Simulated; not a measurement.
**InS (Pnnm): a many-body input that goes wrong, and its mend**

What is wrong with this input for InS (Pnnm)?

Program: an electronic-structure code. Level of theory: G0W0 on LDA, plane waves, PAW. Results are calculated unless marked as measured.

The database entry behind the starting cell differs from later determinations by our own check (old, unrefined inner coordinates), so it need not match the best structure at ambient conditions.

**1. Starting point**

It takes space group Pnnm (No. 58, orthorhombic). Conventional cell: a = 4.443 Å, b = 10.642 Å, c = 3.940 Å, α = 90.00°, β = 90.00°, γ = 90.00°. Nearest to In lie 3 S at 2.56 to 2.58 Å and 1 In at 2.80 Å. Nearest to S lie 3 In at 2.56 to 2.58 Å. Farther neighbours and most contacts between anions are not listed.

The cell and positions come from the Crystallography Open Database and are kept as given unless a step says otherwise. The default PAW set here is soft_2. Its files were made with PBE.

**2. First try**

Contents of input.yaml:

```yaml
crystal:
  lattice:
    - [4.443, 0.0, 0.0]
    - [0.0, 10.642, 0.0]
    - [0.0, 0.0, 3.94]
  atoms:
    - { symbol: In, position: [0.125, 0.121, 0.0] }
    - { symbol: In, position: [0.875, 0.879, 0.0] }
    - { symbol: In, position: [0.625, 0.379, 0.5] }
    - { symbol: In, position: [0.375, 0.621, 0.5] }
    - { symbol: S, position: [0.995, 0.355, 0.0] }
    - { symbol: S, position: [0.005, 0.645, 0.0] }
    - { symbol: S, position: [0.495, 0.145, 0.5] }
    - { symbol: S, position: [0.505, 0.855, 0.5] }
kpoints:
  mp_grid: { grid: [1, 1, 1] }
hamiltonian:
  xc: lda
scf:
  occupations: { method: fixed }
gw:
  n_empty_bands: 302
  ecut_chi: 80
  qp_bands: [v2, c2]
  qp_kpoints: band_edges
  screening: { model: contour_deformation }
```

Command:

```console
dft run input.yaml --threads 3 --pin off --max-ram 92160MiB --backend cuda --events-out ev --progress --plain --runs-dir out --devices 1 --max-vram 13GiB
```

Numbers of over 12 decimals in the logs are rounded to 6 here.

What it wrote:

```text
GPUs: using 1 of 1 available (devices: 1).
Engine: dft, x86_64-unknown-linux-gnu
Pseudopotentials: kind: paw
Pseudopotential: In, paw, valence charge 13, recommended cutoff 420 eV (normal), In.paw
Pseudopotential: S, paw, valence charge 6, recommended cutoff 420 eV (normal), S.paw
Functional definition: SPW92
  exchange = slater_x
  correlation = pw_c
device memory: the entry about to start is reckoned to put 0.9 GiB on a device that reports 54.7 GiB free (of which the cap on the GPU budget leaves the run 13.0 GiB)
GPU FFT provider: cuFFT
GPU libraries: cuBLAS 13.8.2, cuFFT 12.4.0, cuSOLVER 12.3.4
Crystal: 8 atoms, lattice volume = 186.293 Å³
Basis set: ecut = 420 eV, 3645 PW (Γ)
Bands: 46, of which v1, the nominal top of the filled ones, is band 38 counted from 1 (37 counted from 0)
Symmetry: 8 space group operations
Space group: Pnnm (ITA 58), of the structure as read, at distance tolerance 5.7e-5 Å
k-points: 1
Non-local potential: In, projectors of the file, l = 0: 2, l = 1: 2, l = 2: 2, l = 3: 2
Non-local potential: S, projectors of the file, l = 0: 2, l = 1: 2, l = 2: 2
PAW form: soft (Blöchl's): semilocal exchange-correlation on the pseudo side does not see the compensation charge
PAW frozen core: In, regenerated for the run's functional, and the local potential with it (the file was generated under x = pbe(κ = 0.804, μ = 0.219515), c = pbe(β = 0.066725))
PAW frozen core: S, regenerated for the run's functional, and the local potential with it (the file was generated under x = pbe(κ = 0.804, μ = 0.219515), c = pbe(β = 0.066725))
PAW one-centre angular grid: In, 590 points (default); XC on 64 Gauss nodes
PAW one-centre angular grid: S, 110 points (default); XC on 64 Gauss nodes
Initial density: superposition of atomic densities (neutral atoms: chi_scale 0, normalization atom), corrected by the library's trained network
Initial wavefunctions: pseudopotential atomic-orbital guess
GPU buffer pool allocated for 58320 grid points (all kernels)
GPU transforms: local potential and band sums: pruned to the plane-wave sphere, on 30×72×25
Functional: x = slater, c = lda
SCF iter   1: F=—  HF=-25306.461118 eV  |F-HF|=—  |Δ(HF+E_count)|=         —  Δρ=2.23e-2  dr2=7.87e-1  ethr=1.77e-3  ⟨swp⟩=5.0  Hψ=149  notcnv=0  defer=6
preconditioner: auto → Resta (q_TF=auto, 2.350 Å⁻¹)  ε∞=4.2  [insulator: Δε(μ)=2.076 eV  Ē_g=13.260 eV  n_scr=42 (ndim 8)  ℏωp=23.7 eV  f_vac=0.000  ε∞_Penn≈4.2]
SCF iter   2: F=—  HF=-25306.277784 eV  |F-HF|=—  |Δ(HF+E_count)|=   1.83e-1  Δρ=1.10e-2  dr2=1.80e-1  ethr=1.04e-3  ⟨swp⟩=3.0  Hψ=74  notcnv=0  defer=6
SCF iter   3: F=—  HF=-25306.243554 eV  |F-HF|=—  |Δ(HF+E_count)|=   3.42e-2  Δρ=2.11e-3  dr2=9.06e-3  ethr=2.36e-4  ⟨swp⟩=2.0  Hψ=54  notcnv=0  defer=6
SCF iter   4: F=—  HF=-25306.244853 eV  |F-HF|=—  |Δ(HF+E_count)|=   1.30e-3  Δρ=5.63e-4  dr2=7.28e-4  ethr=1.19e-5  ⟨swp⟩=2.0  Hψ=60  notcnv=0  defer=6
SCF iter   5: F=—  HF=-25306.245004 eV  |F-HF|=—  |Δ(HF+E_count)|=   1.51e-4  Δρ=1.02e-4  dr2=2.22e-5  ethr=9.58e-7  ⟨swp⟩=3.0  Hψ=90  notcnv=0  defer=6
SCF iter   6: F=—  HF=-25306.245007 eV  |F-HF|=—  |Δ(HF+E_count)|=   3.31e-6  Δρ=2.22e-5  dr2=9.57e-7  ethr=2.93e-8  ⟨swp⟩=3.0  Hψ=84  notcnv=0  defer=2
SCF iter   7: F=-25306.245007 eV  HF=-25306.245007 eV  |F-HF|=9.58e-9  |Δ(HF+E_count)|=   2.29e-7  Δρ=5.54e-6  dr2=6.11e-8  ethr=1.32e-10  ⟨swp⟩=11.0  Hψ=165  notcnv=0
SCF 1 converged in 7 iterations: F = -25306.245007 eV  dr2 = 6.11e-8
[...]
device memory: the entry about to start is reckoned to put 1.1 GiB on a device that reports 54.5 GiB free (of which the cap on the GPU budget leaves the run 13.0 GiB)
NSCF: frozen V_eff on 1 k-points
[...]
device memory: the entry about to start is reckoned to put 1.5 GiB on a device that reports 54.5 GiB free (of which the cap on the GPU budget leaves the run 13.0 GiB)
NSCF: frozen V_eff on 1 k-points
G₀W₀ screening: q 1/1
G₀W₀ self-energy: k 1/1
device memory: the entry about to start is reckoned to put 0.7 GiB on a device that reports 57.1 GiB free (of which the cap on the GPU budget leaves the run 13.0 GiB)
NSCF: frozen V_eff on 1 k-points
device memory: the entry about to start is reckoned to put 0.7 GiB on a device that reports 57.1 GiB free (of which the cap on the GPU budget leaves the run 13.0 GiB)
NSCF: frozen V_eff on 1 k-points
device memory: the entry about to start is reckoned to put 0.7 GiB on a device that reports 57.1 GiB free (of which the cap on the GPU budget leaves the run 13.0 GiB)
NSCF: frozen V_eff on 1 k-points
device memory: the entry about to start is reckoned to put 0.7 GiB on a device that reports 57.1 GiB free (of which the cap on the GPU budget leaves the run 13.0 GiB)
NSCF: frozen V_eff on 1 k-points
device memory: the entry about to start is reckoned to put 0.7 GiB on a device that reports 56.8 GiB free (of which the cap on the GPU budget leaves the run 13.0 GiB)
NSCF: frozen V_eff on 1 k-points
device memory: the entry about to start is reckoned to put 0.7 GiB on a device that reports 56.8 GiB free (of which the cap on the GPU budget leaves the run 13.0 GiB)
NSCF: frozen V_eff on 1 k-points
device memory: the entry about to start is reckoned to put 0.7 GiB on a device that reports 56.7 GiB free (of which the cap on the GPU budget leaves the run 13.0 GiB)
NSCF: frozen V_eff on 1 k-points
device memory: the entry about to start is reckoned to put 0.7 GiB on a device that reports 56.7 GiB free (of which the cap on the GPU budget leaves the run 13.0 GiB)
NSCF: frozen V_eff on 1 k-points
device memory: the entry about to start is reckoned to put 0.7 GiB on a device that reports 56.5 GiB free (of which the cap on the GPU budget leaves the run 13.0 GiB)
NSCF: frozen V_eff on 1 k-points
device memory: the entry about to start is reckoned to put 0.7 GiB on a device that reports 56.5 GiB free (of which the cap on the GPU budget leaves the run 13.0 GiB)
NSCF: frozen V_eff on 1 k-points
device memory: the entry about to start is reckoned to put 0.7 GiB on a device that reports 56.5 GiB free (of which the cap on the GPU budget leaves the run 13.0 GiB)
NSCF: frozen V_eff on 1 k-points
SCF converged after 7 iterations
Free energy (F): -25306.245007 eV
Harris-Foulkes:  -25306.245007 eV  (|F-HF|=9.58e-9)
Internal energy: -25306.245007 eV  (E = F + TS)
E sigma→0 (E₀):  -25306.245007 eV
Fermi energy:    6.694008 eV
--- Per-component energies (eV) ---
  E_band       = -171.994646
  E_kinetic    = 1408.566216
  E_local      = -5332.113748  (includes V_loc(G=0)·N_el)
  E_nonlocal   = 1601.627616
  E_hartree    = 2069.638999
  E_xc         = -1241.485287
  E_vxc        = -758.099300  (∫ρ·V_xc dr)
  E_paw        = -18334.492679  (= ΣΔE_a)
  E_vpaw       = -1231.252201  (= ΣTr[D̂ρ^β])
  E_aug_tail   = 0.000107  (compensation charges beyond the density's cutoff)
  E_ewald      = -5479.737168
  E_core_change = 1.750936  (= ΣΔE_core)
  E_smearing   = -0.000000  (= −TS)
  E_closure    = 0.000000  (closes the sum)
  Σ components = -25306.245007   (vs F -25306.245007, Δ=0.00e0)
--- Band table (eV) ---
  k-point 0: bands = [... 34 lower, 6.0330, 6.4750, 6.6552, 6.6940, 8.6604, 10.0160, 10.5373, 10.8767, ... 4 higher]
--- G₀W₀: contour deformation, 6 samples at zero and on the imaginary axis and 1 off it, 1 q-point, 302 empty bands' worth ---
  eigenvalues of the whole cell's RPA ε∞ on this k-mesh (on a slab, of 1 + 4πα/V) = 6.8563, 9.2736, 14.4992; static W/v taken at q = 0 is 0.032852
  gw.qp_kpoints: band_edges: 1 of 1 stored k-point solved, in 1 pass; an edge of the gap read off the rows below is read off those points alone
    ik  band        ε_KS         Σx   Σc(E_QP)       V_xc       Z   E_QP_lin       E_QP  E_QP is
     0    37      6.6552   -16.0919     1.3437   -14.9375  0.7480     6.8441     6.8445  root
     0    38      6.6940   -19.7373     3.6122   -15.9148  0.7200     6.4827     6.4837  root
     0    39      8.6604   -11.7985    -3.1342   -15.2412  0.7663     8.9699     8.9689  root
     0    40     10.0160   -12.8228    -2.8637   -16.0266  0.7564    10.3573    10.3560  root
```

Wall time 5.3 s (1 × NVIDIA H100 80GB HBM3 (shared by 6 runs) with 3 threads of AMD EPYC 7R13 (Zen 3), shared host); peak memory 1.1 GiB; 4.9 s of CPU time.

Reading the cycles: dr2 is the Hartree energy of the density residual (eV), the measure of convergence; HF is the Harris–Foulkes estimate of the energy, which meets the free energy F at convergence.

**What went wrong?**

The run ended normally, though the input holds a fault or crude settings.

The fault: G0W0 on a mesh far too coarse. So few points can't sample the density or the screening, and the band edges may lie elsewhere in the zone.

It printed a gap of 2.12 eV, which is an artefact of the settings.

**3. A better input**

G0W0 replaces the xc potential by the self-energy, built once from these orbitals. Only a window of levels is corrected, while the sums run over the empty bands that the input names.

Edit input.yaml of step 2 so:

```diff
@@ -15,3 +15,3 @@
 kpoints:
-  mp_grid: { grid: [1, 1, 1] }
+  mp_grid: { grid: [4, 2, 4] }
 hamiltonian:
@@ -21,4 +21,4 @@
 gw:
-  n_empty_bands: 302
-  ecut_chi: 80
+  n_empty_bands: 474
+  ecut_chi: 108
   qp_bands: [v2, c2]
```

What it wrote:

```text
GPUs: using 1 of 1 available (devices: 1).
[...]
GPU FFT provider: cuFFT
GPU libraries: cuBLAS 13.8.2, cuFFT 12.4.0, cuSOLVER 12.3.4
Crystal: 8 atoms, lattice volume = 186.293 Å³
Basis set: ecut = 420 eV, 3645 PW (Γ)
Bands: 46, of which v1, the nominal top of the filled ones, is band 38 counted from 1 (37 counted from 0)
Symmetry: 8 space group operations
[...]
k-points: 18 of 32
[...]
GPU buffer pool allocated for 58320 grid points (all kernels)
[...]
SCF iter   1: F=—  HF=-25311.024511 eV  |F-HF|=—  |Δ(HF+E_count)|=         —  Δρ=9.36e-3  dr2=2.11e-1  ethr=1.77e-3  ⟨swp⟩=5.0  Hψ=2647  notcnv=0  defer=105
[...]
SCF iter   7: F=-25310.959558 eV  HF=-25310.959558 eV  |F-HF|=3.86e-9  |Δ(HF+E_count)|=   3.99e-8  Δρ=2.13e-6  dr2=8.96e-9  ethr=1.32e-10  ⟨swp⟩=9.7  Hψ=2969  notcnv=0
SCF 1 converged in 7 iterations: F = -25310.959558 eV  dr2 = 8.96e-9
[...]
2    37      6.5656   -15.4050     1.0928   -14.0705  0.7576     6.3229     6.3239  root
     2    38      6.5656   -15.4050     1.0928   -14.0705  0.7576     6.3229     6.3239  root
     2    39      9.3292    -7.9745    -3.6862   -11.9677  0.7791     9.6378     9.6363  root
     2    40      9.3292    -7.9745    -3.6862   -11.9677  0.7791     9.6378     9.6363  root
     3    37      6.3596   -15.8353     1.4186   -14.1927  0.7402     6.1346     6.1356  root *
     3    38      6.3596   -15.8353     1.4186   -14.1927  0.7402     6.1346     6.1356  root *
     3    39      8.4094   -11.4895    -3.1137   -15.0043  0.7622     8.8123     8.8105  root *
     3    40      8.4094   -11.4895    -3.1137   -15.0043  0.7622     8.8123     8.8105  root *
[...]
17    37      6.4602   -16.7579     1.7052   -14.7693  0.7392     6.1751     6.1768  root
    17    38      6.4602   -16.7579     1.7052   -14.7693  0.7392     6.1751     6.1768  root
    17    39      8.3556   -10.4673    -3.5395   -14.4998  0.7706     8.8518     8.8487  root
    17    40      8.3556   -10.4673    -3.5395   -14.4998  0.7706     8.8518     8.8487  root
[key lines of the parts left out:]
SCF converged after 7 iterations
Free energy (F): -25310.959558 eV
Fermi energy:    7.329736 eV
```

Wall time 40 s (1 × NVIDIA H100 80GB HBM3 (shared by 6 runs) with 3 threads); peak memory 2.3 GiB.

Numbers from this step:

| Item | Value |
| --- | --- |
| bands summed | 512 |
| RPA ε∞ on this mesh (eigenvalues) | 9.072, 9.362, 16.20 |
| plane waves in the screening matrix | 475 |
| q-points in the mesh | 32 |
| G0W0 gap on the mesh | 1.680 eV |
| k of the valence top | -0.5, -0.5, 0 |
| k of the conduction bottom | 0, -0.5, 0 |
| starting gap on the mesh | 1.026 eV |
| Z at the valence top | 0.7504 |
| Z at the conduction bottom | 0.7622 |
| least direct G0W0 gap on the computed points | 2.474 eV |

The gap on the mesh goes from 1.03 eV to 1.68 eV, a correction of +0.65 eV, though a band edge has moved to another state.

**4. Results**

| Item | Value |
| --- | --- |
| first try | converged after 5.3 s |
| better run | G0W0 gap on the mesh 1.68 eV (4×2×4 mesh, 474 empty bands, screening to 108 eV) |

**Reading.** The second run differs in: mesh, empty bands and screening cutoff (eV). Bands and cutoff are finite, so the gap is not at the basis limit. The miss can reach some tenths of an eV and take either sign; the mesh is an error of its own. The 4×2×4 mesh is coarse for this cell (its supercell is 16 Å along the shortest edge). The RPA ε∞ on it, from the LDA start, is 9.07, 9.36 and 16.20; such meshes misread the long-range screening, most where the gap is narrow. The many-body steps are scalar-relativistic: spin-orbit coupling is not in them.

[Paths, hosts, dates, memory and timing lines, banners, echoed tables and standing remarks are left out of the program output.]

[Logs are printed without paths, hosts, clocks, repeated set-up lines and the standing remarks that a program may print on its own settings, such as how far it seeks lower states.]

[Runs of the session that timed out or met a known fault of the program may be left out.]

[Cells called generated may have been cut or substituted from an entry of the Crystallography Open Database or the Materials Project.]

[Hosts, paths, dates, database ids (printed as entryN), source tags and the programs' standing remarks are cut or masked in the printed files.]
